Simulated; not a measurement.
## Magnetic state of MnCl2 (Scacchite) from several starts

A self-consistent run ends on one state, which hangs on the start. Several orders of MnCl2 (Scacchite) are therefore started and their energies compared.

Method: PBEsol with U = 4 eV on Mn d; plane-wave spin-polarised DFT, collinear, default PAW files, self-consistent single point.

Report form: the programs' logs are mostly left out.

The database entry behind the starting cell has ideal inner coordinates that were not refined, so it need not match the best structure at ambient conditions.

In doubt: couplings from runs with rigid moments are approximate, which bears on exchange couplings and what follows from them.

### Step 1. The structure

Symmetry: R-3m, No. 166, trigonal system. Conventional cell: a = 3.686 Å, b = 3.686 Å, c = 17.470 Å, α = 90.00°, β = 90.00°, γ = 120.00°. Nearest to Mn lie 6 Cl at 2.58 Å. Nearest to Cl lie 3 Mn at 2.58 Å. Farther neighbours and most contacts between anions are not listed.

### Step 2. Start 1: ferro +

The first start has every moment pointing the same way.

The input, input.yaml:

```yaml
crystal:
  lattice:
    - [1.843, 1.0640565461, 5.8233333333]
    - [-1.843, 1.0640565461, 5.8233333333]
    - [0.0, -2.1281130922, 5.8233333333]
  atoms:
    - { symbol: Mn, position: [0.0, 0.0, 0.0], spin: 4.5 }
    - { symbol: Cl, position: [0.25, 0.25, 0.25] }
    - { symbol: Cl, position: [0.75, 0.75, 0.75] }
magnetization:
  spin_polarized: true
kpoints:
  mp_grid: { grid: [8, 8, 8] }
hamiltonian:
  xc: pbesol
  hubbard: { sites: [{ species: Mn, l: d, u_eff: 4.0 }] }
scf:
  occupations: { method: fermi_dirac, width: 0.05 }
checkpoint:
  write: ground.run
  compress: false
  write_wavefunctions: false
  write_every: 100000
```

Launch:

```
dft run input.yaml --threads 2 --pin off --max-ram 5120MiB --backend cpu --events-out ev --progress --plain --runs-dir out
```

It took 7.2 s on 2 threads of Arm Neoverse V1, shared host; peak memory 0.45 GiB; 13 s of CPU time.

Site moment by atom:

```csv
atom,site moment (μB)
Mn1,4.51
Cl2,0.06
Cl3,0.06
```

The run ends ferromagnetic, with moments up to 4.51 μB.

### Step 3. Start 2: antiferro q=(0,1/2,1/2) +−

Wavevectors q are in fractions of the reciprocal vectors of the first cell as typed.

Opposed moments come next; the k mesh has the same density, so that energies compare.

To compare like with like, the orbital state of the lowest run so far is carried over.

The cell is doubled to 6 atoms to hold this order.

The input, input.yaml:

```yaml
crystal:
  lattice:
    - [1.843, 1.0640565461, 5.8233333333]
    - [-3.686, 2.1281130922, 11.6466666666]
    - [-1.843, -1.0640565461, 11.6466666666]
  atoms:
    - { symbol: Mn, position: [0.0, 0.0, 0.0], spin: 4.5 }
    - { symbol: Mn, position: [0.0, 0.5, 0.0], spin: -4.5 }
    - { symbol: Cl, position: [0.25, 0.0, 0.25] }
    - { symbol: Cl, position: [0.25, 0.5, 0.25] }
    - { symbol: Cl, position: [0.75, 0.0, 0.75] }
    - { symbol: Cl, position: [0.75, 0.5, 0.75] }
magnetization:
  spin_polarized: true
kpoints:
  mp_grid: { grid: [8, 4, 8] }
hamiltonian:
  xc: pbesol
  hubbard:
    occupation_matrices:
      a0_more:
        matrix:
          - [0.998, 0.0, 0.0, 0.0, 0.0]
          - [0.0, 0.9972, 0.0, 0.0, 0.0005]
          - [0.0, 0.0, 0.9972, 0.0005, 0.0]
          - [0.0, 0.0, 0.0005, 0.9977, 0.0]
          - [0.0, 0.0005, 0.0, 0.0, 0.9977]
      a0_less:
        matrix:
          - [0.0188, 0.0, 0.0, 0.0, 0.0]
          - [0.0, 0.0638, 0.0, 0.0, -0.0338]
          - [0.0, 0.0, 0.0638, -0.0338, 0.0]
          - [0.0, 0.0, -0.0338, 0.0458, 0.0]
          - [0.0, -0.0338, 0.0, 0.0, 0.0458]
    sites:
      - { site: 0, l: d, u_eff: 4.0, starting_ns: [{ spin: up, occupation_matrix: a0_more }, { spin: down, occupation_matrix: a0_less }] }
      - { site: 1, l: d, u_eff: 4.0, starting_ns: [{ spin: up, occupation_matrix: a0_less }, { spin: down, occupation_matrix: a0_more }] }
scf:
  occupations: { method: fermi_dirac, width: 0.05 }
  lower_state_search: "off"
checkpoint:
  write: ground.run
  compress: false
  write_wavefunctions: false
  write_every: 100000
```

Elapsed: 21 s, on 2 threads; peak memory 1.1 GiB.

Site moment by atom:

```csv
atom,site moment (μB)
Mn1,4.51
Mn2,-4.51
Cl3,-0.02
Cl4,0.02
Cl5,-0.02
Cl6,0.02
```

The run ends antiferromagnetic, with moments up to 4.51 μB, 0.437 meV an atom below the first run in free energy.

### Step 4. Run 3 (antiferro q=(1/2,1/2,1/2) +−)

A self-consistent run from these starting moments shows which magnetic state they lead to.

To compare like with like, the orbital state of the lowest run so far is carried over.

The cell is doubled to 6 atoms to hold this order.

This run holds the same structure in another cell (a 6.200 → 12.400 Å, b 12.400 → 11.839 Å, α 17.3 → 17.9°, β 30.4 → 17.3°, γ 34.6 → 17.3°).

The input, input.yaml:

```yaml
crystal:
  lattice:
    - [3.686, 2.1281130922, 11.6466666666]
    - [0.0, 2.1281130922, 11.6466666666]
    - [1.843, -1.0640565461, 11.6466666666]
  atoms:
    - { symbol: Mn, position: [0.0, 0.0, 0.0], spin: 4.5 }
    - { symbol: Mn, position: [0.5, 0.0, 0.0], spin: -4.5 }
    - { symbol: Cl, position: [0.875, 0.25, 0.25] }
    - { symbol: Cl, position: [0.375, 0.25, 0.25] }
    - { symbol: Cl, position: [0.625, 0.75, 0.75] }
    - { symbol: Cl, position: [0.125, 0.75, 0.75] }
magnetization:
  spin_polarized: true
kpoints:
  mp_grid: { grid: [4, 8, 8] }
hamiltonian:
  xc: pbesol
  hubbard:
    occupation_matrices:
      a0_more:
        matrix:
          - [0.998, 0.0001, 0.0, 0.0, 0.0]
          - [0.0001, 0.997, 0.0001, 0.0, 0.0005]
          - [0.0, 0.0001, 0.9969, 0.0005, 0.0]
          - [0.0, 0.0, 0.0005, 0.9978, 0.0]
          - [0.0, 0.0005, 0.0, 0.0, 0.9977]
      a0_less:
        matrix:
          - [0.0193, -0.0004, -0.0002, 0.0001, 0.0001]
          - [-0.0004, 0.0644, -0.0007, 0.0001, -0.0335]
          - [-0.0002, -0.0007, 0.0651, -0.0336, 0.0001]
          - [0.0001, 0.0001, -0.0336, 0.0454, 0.0]
          - [0.0001, -0.0335, 0.0001, 0.0, 0.0454]
    sites:
      - { site: 0, l: d, u_eff: 4.0, starting_ns: [{ spin: up, occupation_matrix: a0_more }, { spin: down, occupation_matrix: a0_less }] }
      - { site: 1, l: d, u_eff: 4.0, starting_ns: [{ spin: up, occupation_matrix: a0_less }, { spin: down, occupation_matrix: a0_more }] }
scf:
  occupations: { method: fermi_dirac, width: 0.05 }
  lower_state_search: "off"
checkpoint:
  write: ground.run
  compress: false
  write_wavefunctions: false
  write_every: 100000
```

Run time: 45 s. Hardware: 2 threads; peak memory 1.6 GiB.

Site moment by atom:

```csv
atom,site moment (μB)
Mn1,4.51
Mn2,-4.51
Cl3,-0.06
Cl4,0.06
Cl5,0.06
Cl6,-0.06
```

The run ends antiferromagnetic, with moments up to 4.51 μB, 0.226 meV an atom below the first run in free energy.

### Step 5. Run 4 (antiferro q=(0,0,1/2) +−)

The density is converged from the given moments; the state reached depends on that start.

The shells start from the occupation matrices of the lowest run so far, in the hope that the orders share one orbital state.

This order needs a doubled cell of 6 atoms.

This run holds the same structure in another cell (a 12.400 → 6.200 Å, b 11.839 → 6.200 Å, c 11.839 → 12.400 Å, α 17.9 → 34.6°, β 17.3 → 34.6°, γ 17.3 → 34.6°).

input.yaml, the sections that differ from step 4:

```yaml
crystal:
  lattice:
    - [1.843, 1.0640565461, 5.8233333333]
    - [-1.843, 1.0640565461, 5.8233333333]
    - [0.0, -4.2562261844, 11.6466666666]
  atoms:
    - { symbol: Mn, position: [0.0, 0.0, 0.0], spin: 4.5 }
    - { symbol: Mn, position: [0.0, 0.0, 0.5], spin: -4.5 }
    - { symbol: Cl, position: [0.25, 0.25, 0.125] }
    - { symbol: Cl, position: [0.25, 0.25, 0.625] }
    - { symbol: Cl, position: [0.75, 0.75, 0.375] }
    - { symbol: Cl, position: [0.75, 0.75, 0.875] }
kpoints:
  mp_grid: { grid: [8, 8, 4] }
# magnetization, hamiltonian, scf, checkpoint: as in step 4
```

It took 36 s on 2 threads; peak memory 1.3 GiB; 67 s of CPU time.

The run ends antiferromagnetic, with moments up to 4.51 μB, 0.549 meV an atom below the first run in free energy.

### Step 6. Order 5, typed as antiferro q=(0,1/2,1/2) +−

An open shell under U can end in several orbital states, so this order is run again from the occupation matrices of the lowest run so far.

The input, input.yaml:

```yaml
crystal:
  lattice:
    - [1.843, 1.0640565461, 5.8233333333]
    - [-3.686, 2.1281130922, 11.6466666666]
    - [-1.843, -1.0640565461, 11.6466666666]
  atoms:
    - { symbol: Mn, position: [0.0, 0.0, 0.0], spin: 4.5 }
    - { symbol: Mn, position: [0.0, 0.5, 0.0], spin: -4.5 }
    - { symbol: Cl, position: [0.25, 0.0, 0.25] }
    - { symbol: Cl, position: [0.25, 0.5, 0.25] }
    - { symbol: Cl, position: [0.75, 0.0, 0.75] }
    - { symbol: Cl, position: [0.75, 0.5, 0.75] }
magnetization:
  spin_polarized: true
kpoints:
  mp_grid: { grid: [8, 4, 8] }
hamiltonian:
  xc: pbesol
  hubbard:
    occupation_matrices:
      a0_more:
        matrix:
          - [0.998, 0.0, -0.0001, 0.0001, 0.0]
          - [0.0, 0.9968, 0.0, 0.0, 0.0005]
          - [-0.0001, 0.0, 0.9971, 0.0005, 0.0]
          - [0.0001, 0.0, 0.0005, 0.9977, 0.0]
          - [0.0, 0.0005, 0.0, 0.0, 0.9978]
      a0_less:
        matrix:
          - [0.0193, 0.0, 0.0004, -0.0002, 0.0]
          - [0.0, 0.0656, 0.0, 0.0, -0.0337]
          - [0.0004, 0.0, 0.064, -0.0335, 0.0]
          - [-0.0002, 0.0, -0.0335, 0.0454, 0.0]
          - [0.0, -0.0337, 0.0, 0.0, 0.0454]
    sites:
      - { site: 0, l: d, u_eff: 4.0, starting_ns: [{ spin: up, occupation_matrix: a0_more }, { spin: down, occupation_matrix: a0_less }] }
      - { site: 1, l: d, u_eff: 4.0, starting_ns: [{ spin: up, occupation_matrix: a0_less }, { spin: down, occupation_matrix: a0_more }] }
scf:
  occupations: { method: fermi_dirac, width: 0.05 }
  lower_state_search: "off"
checkpoint:
  write: ground.run
  compress: false
  write_wavefunctions: false
  write_every: 100000
```

Elapsed: 31 s, on 2 threads; peak memory 1.4 GiB; 60 s of CPU time.

The run ends antiferromagnetic, with moments up to 4.51 μB, 0.437 meV an atom below the first run in free energy.

It ends on the same state as the earlier run of this order.

### Step 7. Start 6: antiferro q=(1/2,1/2,1/2) +−

An open shell under U can end in several orbital states, so this order is run again from the occupation matrices of the lowest run so far.

input.yaml, the sections that differ from step 6:

```yaml
crystal:
  lattice:
    - [3.686, 2.1281130922, 11.6466666666]
    - [0.0, 2.1281130922, 11.6466666666]
    - [1.843, -1.0640565461, 11.6466666666]
  atoms:
    - { symbol: Mn, position: [0.0, 0.0, 0.0], spin: 4.5 }
    - { symbol: Mn, position: [0.5, 0.0, 0.0], spin: -4.5 }
    - { symbol: Cl, position: [0.875, 0.25, 0.25] }
    - { symbol: Cl, position: [0.375, 0.25, 0.25] }
    - { symbol: Cl, position: [0.625, 0.75, 0.75] }
    - { symbol: Cl, position: [0.125, 0.75, 0.75] }
kpoints:
  mp_grid: { grid: [4, 8, 8] }
# magnetization, hamiltonian, scf, checkpoint: as in step 6
```

Wall time 28 s (2 threads); peak memory 1.3 GiB; 49 s of CPU time.

The run ends antiferromagnetic, with moments up to 4.51 μB, 0.226 meV an atom below the first run in free energy.

It ends on the same state as the earlier run of this order.

### Step 8. Order 7, typed as ferro +

An open shell under U can end in several orbital states, so this order is run again from the occupation matrices of the lowest run so far.

The input, input.yaml:

```yaml
crystal:
  lattice:
    - [1.843, 1.0640565461, 5.8233333333]
    - [-1.843, 1.0640565461, 5.8233333333]
    - [0.0, -2.1281130922, 5.8233333333]
  atoms:
    - { symbol: Mn, position: [0.0, 0.0, 0.0], spin: 4.5 }
    - { symbol: Cl, position: [0.25, 0.25, 0.25] }
    - { symbol: Cl, position: [0.75, 0.75, 0.75] }
magnetization:
  spin_polarized: true
kpoints:
  mp_grid: { grid: [8, 8, 8] }
hamiltonian:
  xc: pbesol
  hubbard:
    occupation_matrices:
      a0_more:
        matrix:
          - [0.998, 0.0, -0.0001, 0.0001, 0.0]
          - [0.0, 0.9968, 0.0, 0.0, 0.0005]
          - [-0.0001, 0.0, 0.9971, 0.0005, 0.0]
          - [0.0001, 0.0, 0.0005, 0.9977, 0.0]
          - [0.0, 0.0005, 0.0, 0.0, 0.9978]
      a0_less:
        matrix:
          - [0.0193, 0.0, 0.0004, -0.0002, 0.0]
          - [0.0, 0.0656, 0.0, 0.0, -0.0337]
          - [0.0004, 0.0, 0.064, -0.0335, 0.0]
          - [-0.0002, 0.0, -0.0335, 0.0454, 0.0]
          - [0.0, -0.0337, 0.0, 0.0, 0.0454]
    sites:
      - { site: 0, l: d, u_eff: 4.0, starting_ns: [{ spin: up, occupation_matrix: a0_more }, { spin: down, occupation_matrix: a0_less }] }
scf:
  occupations: { method: fermi_dirac, width: 0.05 }
  lower_state_search: "off"
checkpoint:
  write: ground.run
  compress: false
  write_wavefunctions: false
  write_every: 100000
```

It took 19 s on 2 threads; peak memory 0.62 GiB.

The run ends ferromagnetic, with moments up to 4.51 μB.

It ends on the same state as the earlier run of this order.

### Step 9. The states side by side

Lowest of the starts tried; no proof of the ground state. Ranking, by row:

```csv
typed order,final state,order kept,energy over the lowest (meV an atom),energy (meV a magnetic atom),largest moment (μB),net moment (μB a cell),atoms
"antiferro q=(0,0,1/2) +-",antiferromagnetic,yes,0,0,4.506,0,6
"antiferro q=(0,1/2,1/2) +-",antiferromagnetic,yes,0.112,0.335,4.507,0,6
"antiferro q=(1/2,1/2,1/2) +-",antiferromagnetic,yes,0.323,0.969,4.512,0,6
ferro +,ferromagnetic,yes,0.549,1.646,4.512,5,3
```

### Step 10. Check by the couplings

Couplings from a run on the lowest state (rigid moments), the nearest shells, then any above a tenth of the largest J:

```csv
pair,distance (Å),mean J (meV),range within the shell (meV)
Mn–Mn,3.69,-0.538,0.035
Mn–Mn,6.20,-0.00684,0
Mn–Mn,6.38,-0.0177,0
Mn–Mn,7.21,-0.0424,0
Mn–Mn,7.37,-0.0628,0
Mn–Mn,8.10,-0.0120,0
Mn–Mn,9.63,-3.3e-4,0
Mn–Mn,9.75,-1.8e-4,0
```

With E = −Σ J e·e over ordered pairs, summed pair by pair out to 11.06 Å, the orders cost (meV a magnetic atom):

```csv
typed order,self-consistent,from the couplings
"antiferro q=(0,0,1/2) +-",0.0,0.0
"antiferro q=(0,1/2,1/2) +-",0.3,0.5
"antiferro q=(1/2,1/2,1/2) +-",1.0,4.3
ferro +,1.6,5.2
```

### Step 11. Outcome

| Quantity | Value |
| --- | --- |
| lowest state found | antiferromagnetic (typed antiferro q=(0,0,1/2) +−) |
| largest site moment in that state | 4.51 μB |
| net moment a cell in that state | 0 μB |
| next state | antiferromagnetic, 0.335 meV a magnetic atom higher |

Of the runs that finished, the antiferromagnetic state from the start «antiferro q=(0,0,1/2) +−» lies lowest, with moments up to 4.51 μB, 0.34 meV a magnetic atom below the next, another antiferromagnetic state. The two lowest states lie so close that the mesh, the functional or spin–orbit coupling could swap them. The moments on Mn change by no more than 1 % between the orders, so they keep their size. A coupling run on the lowest state with moments reads a negative rotation (-1.3 meV a cell at q = (0.00, 0.30, 0.40) of its cell, a point of a coarse mesh), so another order, collinear or not, may lie lower; for orders in the ranking the self-consistent energies outweigh this reading. The couplings rank the orders as the self-consistent runs do, but miss their sizes by more than the largest.

What this leaves open: Only 4 distinct collinear end states were compared; further patterns, canted and longer-period orders are not in the ranking. The cell is a database entry; whether it is the phase that this substance takes at low temperature was not checked, so the results belong to this structure alone. The program's own search for lower states was off in the run that this rests on.

[Logs and program files are shortened in this print: banners, set-up blocks, solver, clock and traceback lines can be left out without a mark of their own.]

[Logs are printed without paths, hosts, clocks, repeated set-up lines and the standing remarks that a program may print on its own settings, such as how far it seeks lower states.]

[Hosts, paths, dates, database ids (printed as entryN), source tags and the programs' standing remarks are cut or masked in the printed files.]

[Where a cell is said to come from a database of computed structures, the database is the Materials Project.]
